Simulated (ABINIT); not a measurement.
# NaCoO2 (R-3m): a self-consistent loop beyond G0W0, cycle by cycle, part 2 of 2

How far does self-consistency move the gap of NaCoO2 (R-3m)?

ABINIT 10.8.3; PBEsol and many-body steps on it, plane waves. Known limits of the many-body steps: not at the basis limit; no spin polarisation; d states lean on the start; coarse k mesh.

So far. Step 10 (evGW, cycle 1): Against G0W0 in ABINIT (4×4×4 mesh, 43 bands, screening to 106.1 eV, Godby-Needs plasmon pole), the gap moves by +0.778 eV. Step 13 (evGW, cycle 2): Against the cycle before, the gap moves by +0.152 eV.

### Step 16. evGW, cycle 3

This step: evGW on PBEsol, plane waves, norm-conserving pseudopotentials.

run.abi reads:

```
acell 3*1.0 Angstrom
rprim 
  1.440684582185 0.831779631315 5.146655142004
  -1.440684582185 0.831779631315 5.146655142004
  0.000000000000 -1.663559262711 5.146655141991
ntypat 3
znucl 11 27 8
natom 4
typat 1 2 3 3
xred 
  0.000000000000 0.000000000000 0.000000000000
  0.500000000000 0.500000000000 0.500000000000
  0.230592940000 0.230592940000 0.230592940000
  0.769407060000 0.769407060000 0.769407060000
pp_dirpath "pseudos"
pseudos "Na.upf, Co.upf, O.upf"
ecut 42
ngkpt 4 4 4
nshiftk 1
shiftk 0 0 0
kptopt 1
chksymbreak 0
istwfk *1
occopt 1
irdwfk 1
optdriver 4
nband 43
gwcalctyp 10
ecutsigx 42
symsigma 1
nkptgw 13
kptgw 
  0.0000000000 0.0000000000 0.0000000000
  0.2500000000 0.0000000000 0.0000000000
  0.5000000000 0.0000000000 0.0000000000
  0.2500000000 0.2500000000 0.0000000000
  0.5000000000 0.2500000000 0.0000000000
  -0.2500000000 0.2500000000 0.0000000000
  0.5000000000 0.5000000000 0.0000000000
  0.2500000000 0.2500000000 0.2500000000
  0.5000000000 0.2500000000 0.2500000000
  -0.2500000000 0.2500000000 0.2500000000
  0.5000000000 0.5000000000 0.2500000000
  -0.2500000000 0.5000000000 0.2500000000
  0.5000000000 0.5000000000 0.5000000000
bdgw 
  11 23
  11 23
  11 23
  11 23
  11 23
  11 23
  11 23
  11 23
  11 23
  11 23
  11 23
  11 23
  11 23
ecuteps 3.9
irdscr 1
ppmodel 1
irdqps 1
indata_prefix "in"
outdata_prefix "out"
tmpdata_prefix "tmp"
```

Command:

```bash
$ OMP_NUM_THREADS=1 mpirun -n 8 abinit run.abi > log
```

Elapsed: 84 s, on 8 MPI ranks of Arm Neoverse V2, shared host; peak memory 6.5 GiB.

Numbers from this step:

```
quasiparticle gap on the mesh                         : 2.718 eV
gap of the density functional on the mesh             : 0.7864 eV
k of the valence top                                  : 0.5, 0.25, 0.25
k of the conduction bottom                            : 0.5, 0.25, 0.25
least direct quasiparticle gap on the computed points : 2.718 eV
```

Against the cycle before, the gap moves by +0.035 eV.

### Step 17. Screening, 4×4×4 mesh, 43 bands, screening to 106.1 eV

This step: RPA screening on PBEsol, plane waves, norm-conserving pseudopotentials.

run.abi reads:

```
acell 3*1.0 Angstrom
rprim 
  1.440684582185 0.831779631315 5.146655142004
  -1.440684582185 0.831779631315 5.146655142004
  0.000000000000 -1.663559262711 5.146655141991
ntypat 3
znucl 11 27 8
natom 4
typat 1 2 3 3
xred 
  0.000000000000 0.000000000000 0.000000000000
  0.500000000000 0.500000000000 0.500000000000
  0.230592940000 0.230592940000 0.230592940000
  0.769407060000 0.769407060000 0.769407060000
pp_dirpath "pseudos"
pseudos "Na.upf, Co.upf, O.upf"
ecut 42
ngkpt 4 4 4
nshiftk 1
shiftk 0 0 0
kptopt 1
chksymbreak 0
istwfk *1
occopt 1
irdwfk 1
optdriver 3
nband 43
ecuteps 3.9
inclvkb 2
awtr 1
symchi 1
gwcalctyp 10
mbpt_sciss 2.052 eV
nqptdm 1
qptdm 
  0 0 0
indata_prefix "in"
outdata_prefix "out"
tmpdata_prefix "tmp"
```

The job ended after 4.6 s (8 MPI ranks; peak memory 1.6 GiB; 36 s of CPU time).

This step gave:

```yaml
eps_infinity_with_local_fields_on_this_mesh_along_the_program_s_q_direction: 6.220
the_same_without_local_fields: 6.650
plasma_frequency: 37.63 eV
plane_waves_in_the_screening_matrix: 99
```

This screening uses the functional's bands under a rigid shift, the mean opening of the cycle before.

### Step 18. Screening, 4×4×4 mesh, 43 bands, screening to 106.1 eV

This step: RPA screening on PBEsol from quasiparticle energies, plane waves, norm-conserving pseudopotentials.

Edit run.abi of step 17 so:

```diff
@@ -31,7 +31,18 @@
 symchi 1
+irdqps 1
 gwcalctyp 10
-mbpt_sciss 2.052 eV
-nqptdm 1
+nqptdm 12
 qptdm 
-  0 0 0
+  0.2500000000 0.0000000000 0.0000000000
+  0.5000000000 0.0000000000 0.0000000000
+  0.2500000000 0.2500000000 0.0000000000
+  0.5000000000 0.2500000000 0.0000000000
+  -0.2500000000 0.2500000000 0.0000000000
+  0.5000000000 0.5000000000 0.0000000000
+  0.2500000000 0.2500000000 0.2500000000
+  0.5000000000 0.2500000000 0.2500000000
+  -0.2500000000 0.2500000000 0.2500000000
+  0.5000000000 0.5000000000 0.2500000000
+  -0.2500000000 0.5000000000 0.2500000000
+  0.5000000000 0.5000000000 0.5000000000
 indata_prefix "in"
```

mrgscr.stdin reads:

```
2
merged
q0_SCR
out_SCR
1
```

Command:

```bash
$ OMP_NUM_THREADS=1 mpirun -n 8 abinit run.abi > log; mrgscr < mrgscr.stdin
```

Wall time 23 s (8 MPI ranks); peak memory 3 GiB; 3 min of CPU time.

Numbers from this step:

* plasma frequency: 37.63 eV
* plane waves in the screening matrix: 99

This screening reads the quasiparticle levels of the cycle before.

### Step 19. evGW, cycle 4

This step: evGW on PBEsol, plane waves, norm-conserving pseudopotentials.

Edit run.abi of step 18 so:

```diff
@@ -25,12 +25,10 @@
 irdwfk 1
-optdriver 3
+optdriver 4
 nband 43
-ecuteps 3.9
-inclvkb 2
-awtr 1
-symchi 1
-irdqps 1
 gwcalctyp 10
-nqptdm 12
-qptdm 
+ecutsigx 42
+symsigma 1
+nkptgw 13
+kptgw 
+  0.0000000000 0.0000000000 0.0000000000
   0.2500000000 0.0000000000 0.0000000000
@@ -47,2 +45,20 @@
   0.5000000000 0.5000000000 0.5000000000
+bdgw 
+  11 23
+  11 23
+  11 23
+  11 23
+  11 23
+  11 23
+  11 23
+  11 23
+  11 23
+  11 23
+  11 23
+  11 23
+  11 23
+ecuteps 3.9
+irdscr 1
+ppmodel 1
+irdqps 1
 indata_prefix "in"
```

Command:

```bash
$ OMP_NUM_THREADS=1 mpirun -n 8 abinit run.abi > log
```

Elapsed: 83 s, on 8 MPI ranks; peak memory 6.5 GiB; 11 min of CPU time.

Numbers from this step:

- quasiparticle gap on the mesh: 2.727 eV
- gap of the density functional on the mesh: 0.7864 eV
- k of the valence top: 0.5, 0.25, 0.25
- k of the conduction bottom: 0.5, 0.25, 0.25
- least direct quasiparticle gap on the computed points: 2.727 eV

Against the cycle before, the gap moves by +0.009 eV.

### Step 20. Side by side

Times are wall times on 8 MPI ranks of Arm Neoverse V2, shared host, good to a factor of about two. A run's time includes the screening step that it read.

| run | mesh | bands | screening cutoff (eV) | DFT gap (eV) | gap on the mesh (eV) | direct (eV) | ε∞ used | time |
| --- | --- | --- | --- | --- | --- | --- | --- | --- |
| G0W0 | 4×4×4 | 43 | 106.1 | 0.786 | 1.753 | 1.753 | 10.34 | 28 s |
| evGW0, cycle 1 | 4×4×4 | 43 | 106.1 | 0.786 | 2.089 | 2.089 | 10.34 | 1.7 min |
| evGW0, cycle 2 | 4×4×4 | 43 | 106.1 | 0.786 | 1.957 | 1.957 | 10.34 | 1.7 min |
| evGW0, cycle 3 | 4×4×4 | 43 | 106.1 | 0.786 | 1.963 | 1.963 | 10.34 | 100 s |
| evGW, cycle 1 | 4×4×4 | 43 | 106.1 | 0.786 | 2.531 | 2.531 | 7.13 | 1.7 min |
| evGW, cycle 2 | 4×4×4 | 43 | 106.1 | 0.786 | 2.683 | 2.683 | 6.41 | 1.9 min |
| evGW, cycle 3 | 4×4×4 | 43 | 106.1 | 0.786 | 2.718 | 2.718 | 6.26 | 1.9 min |
| evGW, cycle 4 | 4×4×4 | 43 | 106.1 | 0.786 | 2.727 | 2.727 | 6.22 | 1.8 min |

### Step 21. Outcome

```json
{
 "G0W0": "1.753 eV",
 "evGW0, cycle 1": "2.089 eV",
 "evGW0, cycle 2": "1.957 eV",
 "evGW0, cycle 3": "1.963 eV",
 "evGW, cycle 1": "2.531 eV",
 "evGW, cycle 2": "2.683 eV",
 "evGW, cycle 3": "2.718 eV",
 "evGW, cycle 4": "2.727 eV",
 "known limits": "not at the basis limit; no spin polarisation; d states lean on the start; coarse k mesh"
}
```

In words: Only the bands that the input lists are updated; the others, empty or deep, keep the functional's energies or take a rigid shift. The evGW loop starts from the last levels of evGW0, so its cycles and time come on top of those. evGW0 ends at 1.96 eV, +0.21 eV from G0W0, after 3 cycles that took 3.9 min beside the first screening; the last moved the gap by 0.006 eV. evGW ends at 2.73 eV, +0.97 eV from G0W0, after 4 cycles that took 7.3 min beside the first screening; the last moved the gap by 0.009 eV. The first cycle of evGW0 takes the full correction, without the factor Z, so it overshoots the one-shot value. Bands and cutoff are finite, so the gap is not at the basis limit. The miss can reach some tenths of an eV and take either sign; the mesh is an error of its own. The 4×4×4 mesh is coarse for this cell, which bears on the long-range parts of exchange and screening. In the updated screening the q = 0 part is built from Kohn-Sham bands under a rigid shift, the other q from the quasiparticle levels. The runs have no spin polarisation. For a closed low-spin shell that is the natural state; where a d or f shell is open it is a constraint, and the gap is then not the crystal's own. With d states at the gap, one-shot GW leans hard on its start.

[Paths, hosts, dates, memory and timing lines, banners, echoed tables and standing remarks are left out of the program output.]

[Logs are printed without paths, hosts, clocks, repeated set-up lines and the standing remarks that a program may print on its own settings, such as how far it seeks lower states.]

[Runs of the session that timed out or met a known fault of the program may be left out.]

[Hosts, paths, dates, database ids (printed as entryN), source tags and the programs' standing remarks are cut or masked in the printed files.]

[G0W0 gaps are taken among the corrected bands and points alone; a level outside them can change the order at an edge.]

[Where the unnamed code stands beside ABINIT at settings called matched, ABINIT's density can come from a denser mesh and the files from another edition; pairs whose starting gaps differed by over 0.03 eV were left out, so agreement reads better than it is.]
